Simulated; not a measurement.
# Optical response of KS3Br (model structure)

Wanted: where KS3Br (model structure) starts to absorb, how strongly, and its refractive index. The structure is a model built here, which may or may not match a known phase. It was built so: All I replaced by Br and O replaced by S in the R3m structure of KIO3.

Calculated with an electronic-structure code; DFT, PBE, plane-wave PAW, default files, scalar-relativistic, independent-particle optical response without local fields.

Most raw output is cut from this account.

### Step 1. Starting point

Symmetry: R3m, No. 160, trigonal system. The conventional cell has a = 7.375 Å, b = 7.375 Å, c = 9.218 Å, α = 90.00°, β = 90.00°, γ = 120.00°. Nearest to Br lie 3 S at 2.08 Å. K has 12 S at 3.51 to 4.04 Å nearest. Nearest to S lie 1 Br at 2.08 Å and 4 K at 3.51 to 4.04 Å. All I replaced by Br and O replaced by S in the R3m structure of KIO3. Farther neighbours and most contacts between anions are not listed.

Structure file:

```cif
data_structure
_symmetry_space_group_name_H-M 'R3m:H'
_symmetry_Int_Tables_number 160
_cell_length_a 7.3751
_cell_length_b 7.3751
_cell_length_c 9.2185
_cell_angle_alpha 90.000
_cell_angle_beta 90.000
_cell_angle_gamma 120.000
_cell_volume 434.23
loop_
_atom_site_label
_atom_site_type_symbol
_atom_site_symmetry_multiplicity
_atom_site_Wyckoff_symbol
_atom_site_fract_x
_atom_site_fract_y
_atom_site_fract_z
_atom_site_occupancy
Br1 Br 3 a 0.33333 0.66667 0.16667 1
K1 K 3 a 0.33333 0.66667 0.67597 1
S1 S 9 b 0.04200 0.52100 0.06520 1
```

### Step 2. Relaxation

The structure was built or cut out here, so it is relaxed before any spectrum is computed.

This step: DFT, PBE, plane-wave PAW, default files, scalar-relativistic, relaxation.

Contents of input.yaml:

```yaml
crystal:
  lattice:
    - [3.687534, 2.12899875, 3.07282867]
    - [-3.687534, 2.12899875, 3.07282867]
    - [0.0, -4.2579975, 3.07282867]
  atoms:
    - { symbol: Br, position: [0.5, 0.5, 0.5] }
    - { symbol: K, position: [0.0093, 0.0093, 0.0093] }
    - { symbol: S, position: [0.1072, 0.5442, 0.5442] }
    - { symbol: S, position: [0.5442, 0.5442, 0.1072] }
    - { symbol: S, position: [0.5442, 0.1072, 0.5442] }
kpoints:
  mp_grid: { grid: [4, 4, 4] }
scf:
  occupations: { method: fermi_dirac, width: 0.05 }
hamiltonian:
  xc: pbe
  pseudopotentials: { kind: paw }
output:
  forces: true
  stress: true
relax:
  f_tol: 0.02
  max_steps: 50
  cell: {}
```

On the command line:

```
> dft run input.yaml --threads 2 --pin off --max-ram 5120MiB --backend cpu --events-out ev --progress --plain --runs-dir out
```

Run time: 43 s. Hardware: 2 threads of Arm Neoverse V1, shared host; peak memory 0.31 GiB; 83 s of CPU time.

Step by step:

```tsv
step	energy less that of the first step (eV)	largest force component (eV/Å)	pressure (GPa)	volume (Å³)
1	0.0000	2.2024	5.22	144.74
2	-0.5957	0.4650	0.45	149.82
3	-0.7224	0.1301	-0.17	148.77
4	-0.8613	0.1367	0.20	142.77
5	-0.9414	0.2862	0.97	140.21
6	-1.0005	0.3506	1.05	142.68
7	-1.1216	0.9614	1.40	145.67
8	-1.7686	1.9261	4.23	143.57
9	-2.0776	1.4171	8.14	147.09
10	-2.7744	0.7852	1.10	165.41
11	-3.0448	0.8357	1.23	179.11
12	-3.1660	0.4451	0.69	177.75
13	-3.2777	0.2288	-0.10	177.68
14	-3.3652	0.2199	-0.36	177.55
15	-3.4698	0.2570	-0.40	173.85
16	-3.5128	0.2322	0.19	169.16
17	-3.4948	0.1149	0.70	158.36
18	-3.5269	0.0718	-0.05	169.02
19	-3.5320	0.0781	-0.01	169.75
20	-3.5330	0.0657	-0.09	168.12
21	-3.5332	0.0012	0.00	168.06
22*	-3.5351	0.0005	0.02	168.06
```

Relaxation steps marked * repeat the geometry before them on a plane-wave basis chosen anew for their cell, so energy and pressure can jump there. Relaxation step 17 was tried and not accepted.

The run keeps the 6 symmetry operations that it works with, so distortions that break them were not tested.

```tsv
conventional cell, symmetrised	before	after	change
a (Å)	7.375	7.575	+2.7 %
b (Å)	7.375	7.575	+2.7 %
c (Å)	9.218	10.147	+10.1 %
volume (Å³/atom)	28.95	33.61	+16.1 %
```

The atoms that moved most (Å, as changes of fractional coordinates times the final cell):

```tsv
atom	dx	dy	dz	length
Br1	0.000	0.000	-1.319	1.319
S3	-1.068	-0.617	0.274	1.264
S5	1.068	-0.617	0.274	1.264
S4	0.000	1.234	0.274	1.264
K2	0.000	0.000	0.498	0.498
```

The relaxation ends with a largest force component of 5.1e-4 eV/Å and a pressure of 0.02 GPa.

### Step 3. Ground state and bands

The self-consistent density comes first; it also tells whether there is a gap, which decides the occupations and the need for a Drude term.

This step: DFT, PBE, plane-wave PAW, default files, scalar-relativistic, ground state.

Contents of input.yaml:

```yaml
crystal:
  lattice:
    - [3.7872630962, 2.1865773681, 3.3822926211]
    - [-3.7872630962, 2.1865773681, 3.3822926211]
    - [0.0, -4.3731547362, 3.3822926211]
  atoms:
    - { symbol: Br, position: [0.3700163366, 0.3700163366, 0.3700163366] }
    - { symbol: K, position: [0.0584057016, 0.0584057016, 0.0584057016] }
    - { symbol: S, position: [-0.0539270518, 0.6652025068, 0.6652025068] }
    - { symbol: S, position: [0.6652025068, 0.6652025068, -0.0539270518] }
    - { symbol: S, position: [0.6652025068, -0.0539270518, 0.6652025068] }
kpoints:
  mp_grid: { grid: [4, 4, 4] }
  band_path:
    path:
      - [[0.0, 0.0, 0.0], [0.5, 0.0, 0.0], [0.5, 0.4452891, -0.4452891]]
      - [[0.5547109, 0.5, 0.4452891], [0.5, 0.5, 0.5], [0.0, 0.0, 0.0], [0.47264455, 0.0, -0.47264455]]
      - [[0.52735545, 0.47264455, 0.0], [0.5, 0.5, 0.0], [0.52735545, 0.52735545, 0.4452891], [0.5, 0.5, 0.5]]
      - [[0.5, 0.0, 0.0], [0.5547109, 0.47264455, 0.47264455]]
    npoints: 7
scf:
  occupations: { method: fermi_dirac, width: 0.05 }
  n_extra_bands: 9
hamiltonian:
  xc: pbe
  pseudopotentials: { kind: paw }
output:
  forces: true
  stress: true
  populations: true
  write_bands: true
```

It took 9.7 s on 2 threads; peak memory 0.42 GiB; 19 s of CPU time.

Read-outs, printed or worked out from the files:

* free energy: -7028.5955 eV
* Fermi energy: 2.540 eV
* gap by band count: 1.520 eV
* electrons: 34
* symmetry operations: 6
* pressure: 0.02160 GPa
* volume: 168.1 Å³
* gap on the path: 1.520 eV
* least direct gap on the path: 1.670 eV

There is a gap, 1.52 eV on the path, so no carriers' term is needed. The cell is left with a pressure of 0.0 GPa after its relaxation.

The electronic bands at the labelled points (eV, zero at the Fermi level; v1 is the highest filled band, c1 the lowest empty one):

```tsv
point	v4	v3	v2	v1	c1	c2	c3	c4
Γ	-1.69	-1.62	-1.32	-1.32	0.78	2.21	2.21	3.36
0.57 of the way	-1.73	-1.59	-1.28	-1.06	0.79	1.76	2.25	4.13
L	-1.77	-1.54	-1.29	-0.90	0.77	1.60	2.31	4.49
0.43 of the way	-1.82	-1.51	-1.15	-0.87	0.90	1.87	2.31	4.93
B1	-1.70	-1.67	-0.76	-0.75	1.07	1.81	1.85	4.58
jump to B	-1.70	-1.67	-0.76	-0.75	1.07	1.81	1.85	4.58
0.43 of the way	-1.69	-1.68	-0.75	-0.75	1.08	1.81	1.82	4.54
Z	-1.68	-1.68	-0.74	-0.74	1.09	1.80	1.80	4.53
0.43 of the way	-1.72	-1.65	-0.98	-0.98	0.96	1.95	1.95	4.08
Γ	-1.69	-1.62	-1.32	-1.32	0.78	2.21	2.21	3.36
0.43 of the way	-1.72	-1.59	-1.17	-1.09	0.79	1.71	2.34	4.16
X	-1.90	-1.54	-1.09	-0.81	0.94	2.01	2.30	4.82
jump to Q	-1.90	-1.54	-1.09	-0.81	0.94	2.01	2.30	4.82
0.57 of the way	-1.91	-1.54	-1.09	-0.81	0.94	2.01	2.30	4.81
F	-1.91	-1.54	-1.09	-0.81	0.94	2.01	2.31	4.81
0.43 of the way	-1.88	-1.58	-0.96	-0.79	0.98	1.93	2.16	4.78
P1	-1.70	-1.67	-0.75	-0.75	1.08	1.81	1.84	4.57
0.57 of the way	-1.69	-1.68	-0.75	-0.75	1.08	1.81	1.81	4.53
Z	-1.68	-1.68	-0.74	-0.74	1.09	1.80	1.80	4.53
jump to L	-1.77	-1.54	-1.29	-0.90	0.77	1.60	2.31	4.49
0.43 of the way	-1.75	-1.61	-1.07	-0.86	0.88	1.76	2.18	4.57
P	-1.70	-1.67	-0.75	-0.75	1.08	1.81	1.84	4.57
```

### Step 4. Spectrum

With the density converged, the vertical transitions are summed over the zone.

This step: DFT, PBE, plane-wave PAW, default files, scalar-relativistic, independent-particle optical response without local fields.

input.yaml, the sections that differ from step 3:

```yaml
kpoints:
  mp_grid: { grid: [4, 4, 4] }
scf:
  occupations: { method: fixed }
output:
  optics:
    e_range: [0, 30]
    de: 0.05
    sigma: 0.15
    nscf_kmesh: { grid: [6, 6, 6] }
    bands: auto
# crystal, hamiltonian: as in step 3
```

Elapsed: 96 s, on 2 threads; peak memory 1.2 GiB; 3.2 min of CPU time.

Read-outs, printed or worked out from the files:

* electronic dielectric constant ε∞, mean over x, y and z (by symmetry where fewer were run): 4.739
* absorption onset, first axis (α over 10⁴ cm⁻¹, or the direct gap if that lies higher): 1.709 eV
* main peak of Im epsilon, first axis: 5.620 eV
* centre of weight of the strongest loss peak in the window: 22.23 eV
* photocurrent from vertical transitions in a film 500 nm thick on a perfect mirror (two passes), AM1.5G, no front reflection, all carriers collected: 21.92 mA/cm²
* least direct gap on the mesh: 1.670 eV
* bands summed: 89
* spectra valid up to: 28.10 eV
* program's estimate of the k-sum error in Im epsilon: 0.06 %
* electrons in the f-sum: 28.32

The Im ε has structure finer than the step of the table below, so its rows give means over 1 eV, whole bins alone (the curve runs from 0 to 25.9 eV). Peaks (eV: height): E ∥ x or y 3.5: 10.3, 5.6: 11.6, 6.7: 6.01, 7.8: 7.92, 9.3: 3.15; E ∥ z 3.5: 1.00, 7.2: 5.81, 9.2: 3.25, 10.7: 3.79, 21.3: 1.16.

The Im ε by photon energy; means over each step:

```tsv
photon energy (eV)	E ∥ x or y	E ∥ z
1	5.0e-4	2.5e-4
2	1.02	0.107
3	5.70	0.571
4	5.21	0.577
5	1.15	0.112
6	4.78	1.15
7	4.66	3.84
8	5.09	3.23
9	2.40	2.62
10	1.99	2.33
11	1.72	3.13
12	1.11	2.24
13	1.22	1.87
14	0.778	1.75
15	0.537	1.21
16	0.463	0.598
17	0.352	0.454
18	0.374	0.420
19	0.478	0.496
20	0.884	0.710
21	0.848	0.917
22	0.444	0.589
23	0.296	0.436
24	0.264	0.265
25	0.192	0.158
```

The Re ε by photon energy:

```tsv
photon energy (eV)	E ∥ x or y	E ∥ z
0	5.59	3.03
1	5.94	3.09
2	7.18	3.15
3	7.17	3.36
4	-3.23	3.20
5	4.64	3.70
6	0.437	4.88
7	1.25	5.69
8	-1.41	1.21
9	0.431	2.16
10	0.0327	2.78
11	-0.550	0.176
12	-0.0655	0.167
13	-0.157	0.283
14	-0.0926	0.213
15	0.0673	-0.308
16	0.335	-0.0465
17	0.427	0.205
18	0.705	0.475
19	0.865	0.773
20	0.820	0.569
21	0.279	0.454
22	0.383	0.340
23	0.328	0.211
24	0.427	0.308
25	0.473	0.410
```

The refractive index n and extinction k by photon energy:

```tsv
photon energy (eV)	n, E ∥ x or y	k, E ∥ x or y	n, E ∥ z	k, E ∥ z
0	2.37	0	1.74	0
1	2.44	0	1.76	0
2	2.69	0.248	1.78	0.0468
3	2.79	0.797	1.84	0.123
4	1.08	2.10	1.80	0.175
5	2.15	0.0136	1.92	0.0150
6	1.02	0.771	2.22	0.204
7	1.86	1.48	2.53	0.843
8	1.28	1.74	1.48	0.994
9	1.19	0.991	1.64	0.738
10	0.880	0.861	1.78	0.618
11	0.811	1.10	1.33	1.26
12	0.698	0.743	1.05	0.963
13	0.708	0.811	1.04	0.898
14	0.602	0.675	1.00	0.889
15	0.556	0.491	0.727	0.915
16	0.672	0.341	0.521	0.564
17	0.700	0.250	0.595	0.386
18	0.866	0.211	0.758	0.315
19	0.949	0.189	0.909	0.233
20	1.01	0.450	0.874	0.441
21	0.677	0.424	0.821	0.468
22	0.701	0.329	0.705	0.397
23	0.609	0.205	0.551	0.305
24	0.686	0.208	0.601	0.231
25	0.698	0.117	0.650	0.112
```

Values under 1 per cm are given as 1. Table of absorption coefficient by photon energy:

```tsv
photon energy (eV)	E ∥ x or y (1/cm)	E ∥ z (1/cm)
0	1	1
1	1	1
2	50175	9485
3	2.4e5	37445
4	8.5e5	70876
5	6869	7623
6	4.7e5	1.2e5
7	1.1e6	6.0e5
8	1.4e6	8.1e5
9	9.0e5	6.7e5
10	8.7e5	6.3e5
11	1.2e6	1.4e6
12	9.0e5	1.2e6
13	1.1e6	1.2e6
14	9.6e5	1.3e6
15	7.5e5	1.4e6
16	5.5e5	9.1e5
17	4.3e5	6.6e5
18	3.9e5	5.7e5
19	3.6e5	4.5e5
20	9.1e5	8.9e5
21	9.0e5	1.0e6
22	7.3e5	8.9e5
23	4.8e5	7.1e5
24	5.0e5	5.6e5
25	3.0e5	2.8e5
```

The loss function −Im 1/ε at q → 0 has structure finer than the step of the table below, so its rows give means over 1 eV, whole bins alone (the curve runs from 0 to 25.9 eV). Peaks (eV: height): E ∥ x or y 4.3: 1.91, 6.0: 0.593, 15.2: 1.98, 20.9: 1.45, 21.6: 2.74, 22.8: 2.14; E ∥ z 17.1: 1.82, 21.6: 1.71, 22.9: 2.38, 23.4: 2.14.

The loss function −Im 1/ε at q → 0 by energy loss; means over each step:

```tsv
energy loss (eV)	E ∥ x or y	E ∥ z
1	1.2e-5	2.4e-5
2	0.0153	0.0101
3	0.0552	0.0473
4	0.336	0.0631
5	0.0125	0.00697
6	0.187	0.0417
7	0.198	0.113
8	0.169	0.264
9	0.390	0.274
10	0.487	0.264
11	0.545	0.312
12	0.881	0.449
13	0.813	0.520
14	1.28	0.566
15	1.77	0.763
16	1.54	1.61
17	1.14	1.72
18	0.648	1.04
19	0.534	0.656
20	0.627	0.744
21	1.06	0.822
22	1.71	1.41
23	1.66	1.89
24	1.11	1.68
25	0.822	0.898
```

At chosen wavelengths:

```tsv
wavelength (nm)	n xy	k xy	R (%) xy	1/α xy	n z	k z	R (%) z	1/α z
1064	2.47	0.000	17.9	over 1 mm	1.76	0.000	7.6	over 1 mm
800	2.60	0.006	19.7	10 µm	1.80	0.005	8.2	13 µm
532	3.00	0.268	25.3	158 nm	1.84	0.011	8.8	4.0 µm
405	2.88	0.743	26.2	43 nm	1.85	0.125	9.0	258 nm
365	3.06	1.597	35.7	18 nm	1.86	0.248	9.8	117 nm
308	0.99	1.996	50.3	12 nm	1.79	0.189	8.5	129 nm
248	2.15	0.013	13.4	1.5 µm	1.92	0.015	10.0	1.3 µm
```

Rows near the edge hang on the gap, which this functional as a rule makes too small, and phonon-assisted absorption is left out.

A film 1 µm thick would pass 19 % of daylight and look yellow-green in transmission (x = 0.399, y = 0.551). A larger true gap would move the edge to shorter wavelengths and change the colour.

At 1064 nm the birefringence n(z) − n(x) is -0.703: the crystal is uniaxial negative at this level.

The f-sum over the summed bands holds 28.3 of the cell's 34 electrons outside the frozen cores, 12 of which lie in bands more than 12 eV below the Fermi level, whose transitions come at higher energies. Up to 26 eV the strength has a mean oscillator energy of 7.0 eV, close to the main peak.

### Step 5. Static response with local fields

A static field by perturbation theory: the induced potential is included, and the Born charges come with it.

This step: DFT, PBE, plane-wave PAW, default files, scalar-relativistic, static field response by perturbation theory with local fields.

Edit input.yaml of step 4 so:

```diff
@@ -18,8 +18,2 @@
   pseudopotentials: { kind: paw }
-output:
-  optics:
-    e_range: [0, 30]
-    de: 0.05
-    sigma: 0.15
-    nscf_kmesh: { grid: [6, 6, 6] }
-    bands: auto
+dielectric: {}
```

It took 45 s on 2 threads; peak memory 0.73 GiB; 88 s of CPU time.

Numbers from this step:

* electronic dielectric constant ε∞, mean over x, y and z (by symmetry where fewer were run): 3.939

ε∞ with local fields:

```
4.56 0.00 0.00
0.00 4.56 0.00
0.00 0.00 2.69
```

Diagonal elements. Born, by row:

```tsv
atom	Z*xx (e)	Z*yy (e)	Z*zz (e)
Br1	-2.215	-2.215	-0.977
K2	1.208	1.208	1.425
S3	1.004	-0.332	-0.149
S4	-1	1.671	-0.149
S5	1.004	-0.332	-0.149
```

The principal values of the ε∞ with local fields are 2.69, 4.56 and 4.56.

### Step 6. Summary of results

| Item | Value |
| --- | --- |
| gap on the path | 1.52 eV |
| least direct gap on the path | 1.67 eV |
| electronic dielectric constant ε∞, mean over x, y and z (by symmetry where fewer were run) (independent particles) | 4.74 |
| absorption onset, first axis (α over 10⁴ cm⁻¹, or the direct gap if that lies higher) | 1.71 eV |
| main peak of Im epsilon, first axis | 5.62 eV |
| centre of weight of the strongest loss peak in the window, first axis | 22.2 eV |
| photocurrent from vertical transitions in a film 500 nm thick on a perfect mirror (two passes), AM1.5G, no front reflection, all carriers collected | 21.9 mA/cm² |
| electronic dielectric constant ε∞, mean over x, y and z (by symmetry where fewer were run) (static response with local fields) | 3.94 |

What this shows: At this level (PBE, independent particles) KS3Br has a mean ε∞ = 4.74 (3.94 with local fields) and n = 2.41 at 1550 nm (E ∥ x); absorption sets in near 1.7 eV, and Im ε peaks at 5.6 eV (E ∥ x). The cell grew by 16.1 % in volume. The gap is indirect (1.52 eV), so absorption without phonons can begin only at the direct gap of 1.67 eV. The absorption coefficient passes 10⁴ cm⁻¹ at 1.71 eV, inside the visible range. The strongest loss structure up to 26 eV has its centre of weight at 22.2 eV; a free-electron gas of the 28.3 electrons in the f-sum would put its plasmon at 15.2 eV. Distinct maxima of Im ε, read by a parabola through the highest points, lie at 3.51 eV (10), 5.62 eV (12), 6.67 eV (6.0) and 7.79 eV (7.9) for E ∥ x or y. The f-sum over the summed bands holds 28.3 of the cell's 34 electrons outside the frozen cores, 12 of which lie in bands more than 12 eV below the Fermi level, whose transitions come at higher energies. Up to 26 eV the strength has a mean oscillator energy of 7.0 eV, close to the main peak. A film 1 µm thick would pass 19 % of daylight and look yellow-green in transmission (x = 0.399, y = 0.551). A larger true gap would move the edge to shorter wavelengths and change the colour. In the base spectrum excitons and phonon-assisted transitions are missing, and so are local fields; PBE gaps are as a rule too small, which pulls the onset down and ε∞ up. In the base run ε includes the program's bounded estimate of what the bands above those summed add. The cell grew by 16 % in the relaxation, which can come from the guessed start or, where layers or molecules are weakly bound, from the missing dispersion term; a larger cell lowers ε.

[Logs are printed without paths, hosts, clocks, repeated set-up lines and the standing remarks that a program may print on its own settings, such as how far it seeks lower states.]

[Hosts, paths, dates, database ids (printed as entryN), source tags and the programs' standing remarks are cut or masked in the printed files.]
